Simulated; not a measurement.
# Cost against accuracy in the optics of MgH2O2

Settings are changed, step by step, from a base run on MgH2O2.

Main program and level: unnamed code; DFT, PBE, plane-wave PAW, default files, scalar-relativistic, independent-particle optical response without local fields.

### 1. The starting structure

The cell holds 5 atoms: 1 Mg, 2 O and 2 H. Cell: a = 3.148 Å, b = 3.148 Å, c = 31.754 Å, α = 90.0°, β = 90.0°, γ = 60.0°. It derives from MgH2O2. One layer cut from layered MgH2O2. Vacuum lies along c. The height across the vacuum is the one that the program set for its solve, not the one typed.

### 2. Relaxation

The structure was built or cut out here, so it is relaxed before any spectrum is computed.

This step: DFT, PBE, plane-wave PAW, default files, scalar-relativistic, relaxation.

input.yaml

```yaml
crystal:
  lattice:
    - [3.148, 0.0, 0.0]
    - [1.574, 2.72624797, 0.0]
    - [0.0, 0.0, 19.9770838]
  atoms:
    - { symbol: Mg, position: [0.3333, 0.3333, 0.5] }
    - { symbol: O, position: [0.0, 0.0, 0.55231831] }
    - { symbol: O, position: [0.6666, 0.6666, 0.44768169] }
    - { symbol: H, position: [0.9717, 0.9717, 0.59954115] }
    - { symbol: H, position: [0.6949, 0.6949, 0.40045885] }
  periodic: [true, true, false]
kpoints:
  mp_grid: { grid: [10, 10, 1] }
scf:
  occupations: { method: fermi_dirac, width: 0.05 }
hamiltonian:
  xc: pbe
  pseudopotentials: { kind: paw }
output:
  forces: true
  stress: true
relax:
  f_tol: 0.02
  max_steps: 50
  cell: {}
```

On the command line:

```
> dft run input.yaml --threads 4 --pin off --max-ram 8192MiB --backend cpu --events-out ev --progress --plain --runs-dir out
```

Numbers of over 12 decimals in the logs are rounded to 6 here.

Log:

```text
[...]
cell:  # Å, volume = 278.8966 Å³
    - [3.184808, 0.000346175, 0]
    - [1.592704, 2.757951, 0]
    - [0, 0, 31.754168]
  atoms:
    - { symbol: Mg, position: [0.333300, 0.333300, 0.314558] }
    - { symbol: O, position: [-1.849330465766995e-5, -1.8493304657670504e-5, 0.347137] }
    - { symbol: O, position: [0.666618, 0.666618, 0.281980] }
    - { symbol: H, position: [0.999901, 0.999901, 0.377492] }
    - { symbol: H, position: [0.666699, 0.666699, 0.251625] }
[key lines of the parts left out:]
SCF converged after 5 iterations
Free energy (F): -3094.014792 eV
Fermi energy:    -2.843783 eV
P = ½ c Tr σ = 0.0152 N/m
```

Run time: 12 s. Hardware: 4 threads of Arm Neoverse V2, shared host; peak memory 0.58 GiB; 43 s of CPU time.

With the open boundary the program solves in a cell lengthened to 31.8 Å along the normal; volumes below are of that cell.

Step by step:

| step | energy less that of the first step (eV) | largest force component (eV/Å) | volume (Å³) |
| --- | --- | --- | --- |
| 1 | 0.0000 | 0.4023 | 272.52 |
| 2 | -0.0105 | 0.1009 | 275.27 |
| 3 | -0.0152 | 0.2840 | 279.40 |
| 4 | -0.0133 | 0.3971 | 280.94 |
| 5 | -0.0194 | 0.0355 | 279.11 |
| 6 | -0.0205 | 0.0014 | 278.43 |
| 7* | -0.0255 | 0.0015 | 278.43 |
| 8 | -0.0253 | 0.0008 | 278.90 |
| 9* | -0.0257 | 0.0008 | 278.90 |

Relaxation steps marked * repeat the geometry before them on a plane-wave basis chosen anew for their cell, so energy and pressure can jump there. Relaxation step 4 was tried and not accepted.

The run keeps the 4 symmetry operations that it works with, so distortions that break them were not tested.

| cell as run | before | after | change |
| --- | --- | --- | --- |
| a (Å) | 3.148 | 3.185 | +1.2 % |
| b (Å) | 3.148 | 3.185 | +1.2 % |
| γ (°) | 60.00 | 59.99 | -0.0 % |

The atoms that moved most (Å, along periodic axes as changes of fractional coordinates times the final cell, across vacuum about the mean position):

| atom | dx | dy | dz | length |
| --- | --- | --- | --- | --- |
| H4 | 0.135 | 0.078 | 0.010 | 0.156 |
| H5 | -0.135 | -0.078 | -0.010 | 0.156 |
| O3 | 0.000 | 0.000 | 0.011 | 0.011 |
| O2 | 0.000 | 0.000 | -0.011 | 0.011 |

Final coordinates:

```cif
data_structure
_symmetry_space_group_name_H-M 'P 1'
_symmetry_Int_Tables_number 1
_cell_length_a 3.1848
_cell_length_b 3.1848
_cell_length_c 31.7542
_cell_angle_alpha 90.000
_cell_angle_beta 90.000
_cell_angle_gamma 59.988
_cell_volume 278.90
loop_
_atom_site_label
_atom_site_type_symbol
_atom_site_fract_x
_atom_site_fract_y
_atom_site_fract_z
_atom_site_occupancy
Mg1 Mg 0.33330 0.33330 0.31456 1
O2 O 0.99998 0.99998 0.34714 1
O3 O 0.66662 0.66662 0.28198 1
H4 H 0.99990 0.99990 0.37749 1
H5 H 0.66670 0.66670 0.25163 1
```

The relaxation ends with a largest force component of 8.4e-4 eV/Å.

### 3. Spectrum

The spectrum is a sum over vertical transitions between filled and empty bands at the fixed density, so many empty bands are needed.

This step: DFT, PBE, plane-wave PAW, default files, scalar-relativistic, independent-particle optical response without local fields.

input.yaml

```yaml
crystal:
  lattice:
    - [3.1848076517, 0.0003461755, 0.0]
    - [1.5927036226, 2.7579512448, 0.0]
    - [0.0, 0.0, 19.0]
  atoms:
    - { symbol: Mg, position: [0.3333, 0.3333, 0.5] }
    - { symbol: O, position: [-1.84933e-05, -1.84933e-05, 0.5544476037] }
    - { symbol: O, position: [0.6666184933, 0.6666184933, 0.4455523963] }
    - { symbol: H, position: [0.999900605, 0.999900605, 0.6051787055] }
    - { symbol: H, position: [0.666699395, 0.666699395, 0.3948212945] }
kpoints:
  mp_grid: { grid: [10, 10, 1] }
scf:
  occupations: { method: fixed }
hamiltonian:
  xc: pbe
  pseudopotentials: { kind: paw }
output:
  optics:
    e_range: [0, 20]
    de: 0.05
    sigma: 0.1
    nscf_kmesh: { grid: [14, 14, 1] }
    bands: { spectra_wanted_up_to: 20 }
```

Log:

```text
[...]
Crystal: 5 atoms, lattice volume = 166.877 Å³
Basis set: ecut = 420 eV, 3267 PW (Γ)
Bands: 17, of which v1, the nominal top of the filled ones, is band 12 counted from 1 (11 counted from 0)
[...]
k-points: 31 of 100
[...]
SCF 1 converged in 9 iterations: F = -3094.014681 eV  dr2 = 5.00e-13
[...]
SCF converged after 9 iterations
Free energy (F): -3094.014681 eV
[...]
Fermi energy:    -2.722438 eV
[...]
(head of the table of spectra)
# eps_inf(xx yy zz) = 1.418960 1.418943 1.444949
# eps_inf_bands = all
# eps_inf_summed_bands(xx yy zz) = 1.395717 1.395696 1.426793
# eps_inf_completed(xx yy zz) = 1.418960 1.418943 1.444949
# k_sum = mesh_cells
# eps2_relative_error = 0.0016
# eps_inf_relative_error = 0.0044
# f_sum_n_eff(xx yy zz) = 10.370445 10.370025 11.695560 of n_electrons = 24.000000
# f_sum_n_eff_momentum_only(xx yy zz) = 9.550646 9.550007 10.992651
# n_bands = 64
# n_bands_set_by = photon_energy
# valid_up_to_ev = 26.266342
# evaluated_top_ev = 103.400000
# all_electron_strengths = true
# band_completion = completed
# lanczos_steps = 7
# wanted_up_to_ev = 20.000000
# change_inside_cells = 0.0005 (estimated)
```

Wall time 17 s (4 threads); peak memory 1.1 GiB.

This step gave:

```
static polarisability along x                         : 0.6335 Å
onset (0.5 % absorbance, or the direct gap if higher) : 3.360 eV
strongest absorbance peak                             : 12.19 eV
peak absorbance                                       : 13.23 %
least direct gap on the mesh                          : 3.360 eV
bands summed                                          : 64
spectra valid up to                                   : 26.27 eV
program's estimate of the k-sum error in Im epsilon   : 0.16 %
electrons in the f-sum                                : 10.37
```

The absorbance of the free sheet, E ∥ x or y has structure finer than the step of the table below, so its rows give means over 0.5 eV, whole bins alone (the curve runs from 0 to 20 eV). Peaks (eV: height): 12.20: 13.2, 12.70: 11.1, 13.65: 10.0, 14.70: 7.33, 17.80: 8.41.

Absorbance of the free sheet, E ∥ x or y against photon energy; means over each step:

| photon energy (eV) | absorbance of the free sheet, E ∥ x or y (%) |
| --- | --- |
| 2.5 | 0 |
| 3.0 | 0.00447 |
| 3.5 | 0.729 |
| 4.0 | 0.674 |
| 4.5 | 0.690 |
| 5.0 | 0.731 |
| 5.5 | 0.600 |
| 6.0 | 0.569 |
| 6.5 | 1.32 |
| 7.0 | 1.25 |
| 7.5 | 1.25 |
| 8.0 | 1.07 |
| 8.5 | 2.19 |
| 9.0 | 2.72 |
| 9.5 | 2.66 |
| 10.0 | 3.01 |
| 10.5 | 4.13 |
| 11.0 | 4.62 |
| 11.5 | 5.41 |
| 12.0 | 9.65 |
| 12.5 | 10.2 |
| 13.0 | 8.73 |
| 13.5 | 7.35 |
| 14.0 | 5.15 |
| 14.5 | 6.35 |
| 15.0 | 5.81 |
| 15.5 | 5.59 |
| 16.0 | 5.86 |
| 16.5 | 4.57 |
| 17.0 | 3.74 |
| 17.5 | 5.68 |
| 18.0 | 7.22 |
| 18.5 | 6.16 |
| 19.0 | 5.70 |
| 19.5 | 4.82 |

### 4. Coarser mesh, 6×6×1

The spectrum is a sum over the zone, so the mesh is the first thing to converge.

Changes to input.yaml since step 3:

```diff
@@ -23,3 +23,3 @@
     sigma: 0.1
-    nscf_kmesh: { grid: [14, 14, 1] }
+    nscf_kmesh: { grid: [6, 6, 1] }
     bands: { spectra_wanted_up_to: 20 }
```

Log:

```text
[...]
Crystal: 5 atoms, lattice volume = 166.877 Å³
Basis set: ecut = 420 eV, 3267 PW (Γ)
Bands: 17, of which v1, the nominal top of the filled ones, is band 12 counted from 1 (11 counted from 0)
[...]
k-points: 31 of 100
[...]
SCF 1 converged in 9 iterations: F = -3094.014681 eV  dr2 = 5.00e-13
[...]
SCF converged after 9 iterations
Free energy (F): -3094.014681 eV
[...]
Fermi energy:    -2.722438 eV
[...]
(head of the table of spectra)
# eps_inf(xx yy zz) = 1.418687 1.418635 1.444860
# eps_inf_bands = all
# eps_inf_summed_bands(xx yy zz) = 1.395754 1.395695 1.426798
# eps_inf_completed(xx yy zz) = 1.418687 1.418635 1.444860
# k_sum = mesh_cells
# eps2_relative_error = 0.0016
# eps_inf_relative_error = 0.0052
# f_sum_n_eff(xx yy zz) = 10.389131 10.386938 11.708831 of n_electrons = 24.000000
# f_sum_n_eff_momentum_only(xx yy zz) = 9.561304 9.558251 11.001568
# n_bands = 64
# n_bands_set_by = photon_energy
# valid_up_to_ev = 26.266342
# evaluated_top_ev = 103.400000
# all_electron_strengths = true
# band_completion = completed
# lanczos_steps = 7
# wanted_up_to_ev = 20.000000
# change_inside_cells = 0.0012 (estimated)
```

Wall time 6.5 s (4 threads); peak memory 0.75 GiB.

This step gave:

| Item | Value |
| --- | --- |
| static polarisability along x | 0.6330 Å |
| peak absorbance | 13.31 % |
| electrons in the f-sum | 10.39 |

The absorbance of the free sheet has structure finer than the step of the table below, so its rows give means over 0.5 eV, whole bins alone (the curve runs from 0 to 20 eV). Peaks (eV: height): base run 12.20: 13.2, 12.70: 11.1, 13.65: 10.0, 14.70: 7.33, 17.80: 8.41; coarser mesh, 6×6×1 12.20: 13.3, 12.70: 11.1, 13.65: 9.98, 14.70: 7.32, 17.80: 8.40.

The runs together. The absorbance of the free sheet by photon energy; means over each step:

| photon energy (eV) | base run (%) | coarser mesh, 6×6×1 (%) |
| --- | --- | --- |
| 2.5 | 0 | 0 |
| 3.0 | 0.00447 | 0.00445 |
| 3.5 | 0.729 | 0.728 |
| 4.0 | 0.674 | 0.674 |
| 4.5 | 0.690 | 0.689 |
| 5.0 | 0.731 | 0.731 |
| 5.5 | 0.600 | 0.599 |
| 6.0 | 0.569 | 0.568 |
| 6.5 | 1.32 | 1.32 |
| 7.0 | 1.25 | 1.25 |
| 7.5 | 1.25 | 1.25 |
| 8.0 | 1.07 | 1.07 |
| 8.5 | 2.19 | 2.19 |
| 9.0 | 2.72 | 2.72 |
| 9.5 | 2.66 | 2.66 |
| 10.0 | 3.01 | 3.01 |
| 10.5 | 4.13 | 4.13 |
| 11.0 | 4.62 | 4.62 |
| 11.5 | 5.41 | 5.40 |
| 12.0 | 9.65 | 9.66 |
| 12.5 | 10.2 | 10.2 |
| 13.0 | 8.73 | 8.73 |
| 13.5 | 7.35 | 7.34 |
| 14.0 | 5.15 | 5.15 |
| 14.5 | 6.35 | 6.35 |
| 15.0 | 5.81 | 5.81 |
| 15.5 | 5.59 | 5.59 |
| 16.0 | 5.86 | 5.86 |
| 16.5 | 4.57 | 4.57 |
| 17.0 | 3.74 | 3.74 |
| 17.5 | 5.68 | 5.68 |
| 18.0 | 7.22 | 7.22 |
| 18.5 | 6.16 | 6.16 |
| 19.0 | 5.70 | 5.70 |
| 19.5 | 4.82 | 4.83 |

The static polarisability stays at 0.633 Å, the least direct gap stays at 3.36 eV, the onset stays at 3.36 eV and the strongest peak stays at 12.2 eV, in 38 % of the base run's time.

### 5. Scissors of 1.5 eV

A scissors shift moves all empty bands up rigidly, as a cheap stand-in for the quasiparticle correction.

Changes to input.yaml since step 4:

```diff
@@ -23,3 +23,4 @@
     sigma: 0.1
-    nscf_kmesh: { grid: [6, 6, 1] }
+    scissors: 1.5
+    nscf_kmesh: { grid: [14, 14, 1] }
     bands: { spectra_wanted_up_to: 20 }
```

Log:

```text
[...]
Crystal: 5 atoms, lattice volume = 166.877 Å³
Basis set: ecut = 420 eV, 3267 PW (Γ)
Bands: 17, of which v1, the nominal top of the filled ones, is band 12 counted from 1 (11 counted from 0)
[...]
k-points: 31 of 100
[...]
SCF 1 converged in 9 iterations: F = -3094.014681 eV  dr2 = 5.00e-13
[...]
SCF converged after 9 iterations
Free energy (F): -3094.014681 eV
[...]
Fermi energy:    -2.722438 eV
[...]
(head of the table of spectra)
# eps_inf(xx yy zz) = 1.366040 1.366026 1.396392
# eps_inf_bands = all
# eps_inf_summed_bands(xx yy zz) = 1.337591 1.337575 1.375246
# eps_inf_completed(xx yy zz) = 1.366040 1.366026 1.396392
# k_sum = mesh_cells
# eps2_relative_error = 0.0016
# eps_inf_relative_error = 0.0055
# f_sum_n_eff(xx yy zz) = 9.471531 9.471486 11.090733 of n_electrons = 24.000000
# f_sum_n_eff_momentum_only(xx yy zz) = 9.001208 9.001157 10.690283
# n_bands = 58
# n_bands_set_by = photon_energy
# valid_up_to_ev = 26.731544
# evaluated_top_ev = 102.350000
# all_electron_strengths = true
# band_completion = completed
# lanczos_steps = 7
# wanted_up_to_ev = 20.000000
# change_inside_cells = 0.0009 (estimated)
```

Wall time 16 s (4 threads); peak memory 1.1 GiB.

This step gave:

```
static polarisability along x                         : 0.5534 Å
onset (0.5 % absorbance, or the direct gap if higher) : 4.860 eV
strongest absorbance peak                             : 13.69 eV
peak absorbance                                       : 14.60 %
least direct gap on the mesh                          : 4.860 eV
bands summed                                          : 58
spectra valid up to                                   : 26.73 eV
electrons in the f-sum                                : 9.472
```

The absorbance of the free sheet has structure finer than the step of the table below, so its rows give means over 1 eV, whole bins alone (the curve runs from 0 to 20 eV). Peaks (eV: height): base run 12.2: 13.2, 12.7: 11.1, 13.7: 10.0, 14.7: 7.33, 17.8: 8.41; scissors of 1.5 eV 13.7: 14.6, 14.2: 12.2, 15.2: 11.0, 16.2: 8.02, 19.3: 9.06.

The runs together. Table of absorbance of the free sheet by photon energy; means over each step:

| photon energy (eV) | base run (%) | scissors of 1.5 eV (%) |
| --- | --- | --- |
| 2 | 0 | 0 |
| 3 | 0.145 | 0 |
| 4 | 0.732 | 0 |
| 5 | 0.694 | 0.772 |
| 6 | 0.741 | 0.920 |
| 7 | 1.27 | 0.777 |
| 8 | 1.24 | 1.38 |
| 9 | 2.73 | 1.46 |
| 10 | 3.18 | 2.38 |
| 11 | 4.67 | 3.02 |
| 12 | 8.76 | 4.63 |
| 13 | 8.38 | 6.39 |
| 14 | 6.28 | 11.6 |
| 15 | 5.98 | 7.54 |
| 16 | 5.55 | 6.70 |
| 17 | 4.06 | 6.13 |
| 18 | 6.92 | 5.07 |
| 19 | 5.58 | 6.24 |

The static polarisability goes from 0.633 to 0.553 Å, the least direct gap goes from 3.36 to 4.86 eV, the onset goes from 3.36 to 4.86 eV and the strongest peak goes from 12.2 to 13.7 eV, at about the same cost.

### 6. The ladder

Times are for 4 threads of Arm Neoverse V2, shared host. The runs compared:

| no. | run | onset (0.5 % absorbance, or the direct gap if higher) (eV) | static polarisability along x (Å) | strongest absorbance peak (eV) | time | memory (GiB) |
| --- | --- | --- | --- | --- | --- | --- |
| 1 | spectrum | 3.360 | 0.6335 | 12.19 | 17 s | 1.1 |
| 2 | coarser mesh, 6×6×1 | 3.360 | 0.6330 | 12.19 | 6.5 s | 0.75 |
| 3 | scissors of 1.5 eV | 4.860 | 0.5534 | 13.69 | 16 s | 1.1 |

### 7. Outcome

```json
{"static polarisability along x": "0.633 Å", "onset (0.5 % absorbance, or the direct gap if higher)": "3.36 eV", "strongest absorbance peak": "12.2 eV", "peak absorbance": "13.2 %"}
```

In words: The static polarisability moves most in “scissors of 1.5 eV” (-13 %). It changes by under 1 % in “coarser mesh, 6×6×1”. In the base run the highest peak of the absorbance is 13.2 % of normally incident light, at 12.19 eV (E ∥ x, up to 20 eV). Across the runs of step 6 the onset (0.5 % absorbance, or the direct gap if higher) runs from 3.36 eV (spectrum) to 4.86 eV (scissors of 1.5 eV), while the wall time spans a factor of 2.6. Excitons and phonon-assisted transitions are missing, and so are local fields; PBE gaps are as a rule too small, which pulls the onset down and the polarisability up. In the base run ε includes the program's bounded estimate of what the bands above those summed add. In the base run the cell is 19.0 Å high, and the in-plane polarisability is (ε − 1) times that height over 4π; a run in another cell uses its own height.

[Logs are printed without paths, hosts, clocks, repeated set-up lines and the standing remarks that a program may print on its own settings, such as how far it seeks lower states.]

[Hosts, paths, dates, database ids (printed as entryN), source tags and the programs' standing remarks are cut or masked in the printed files.]
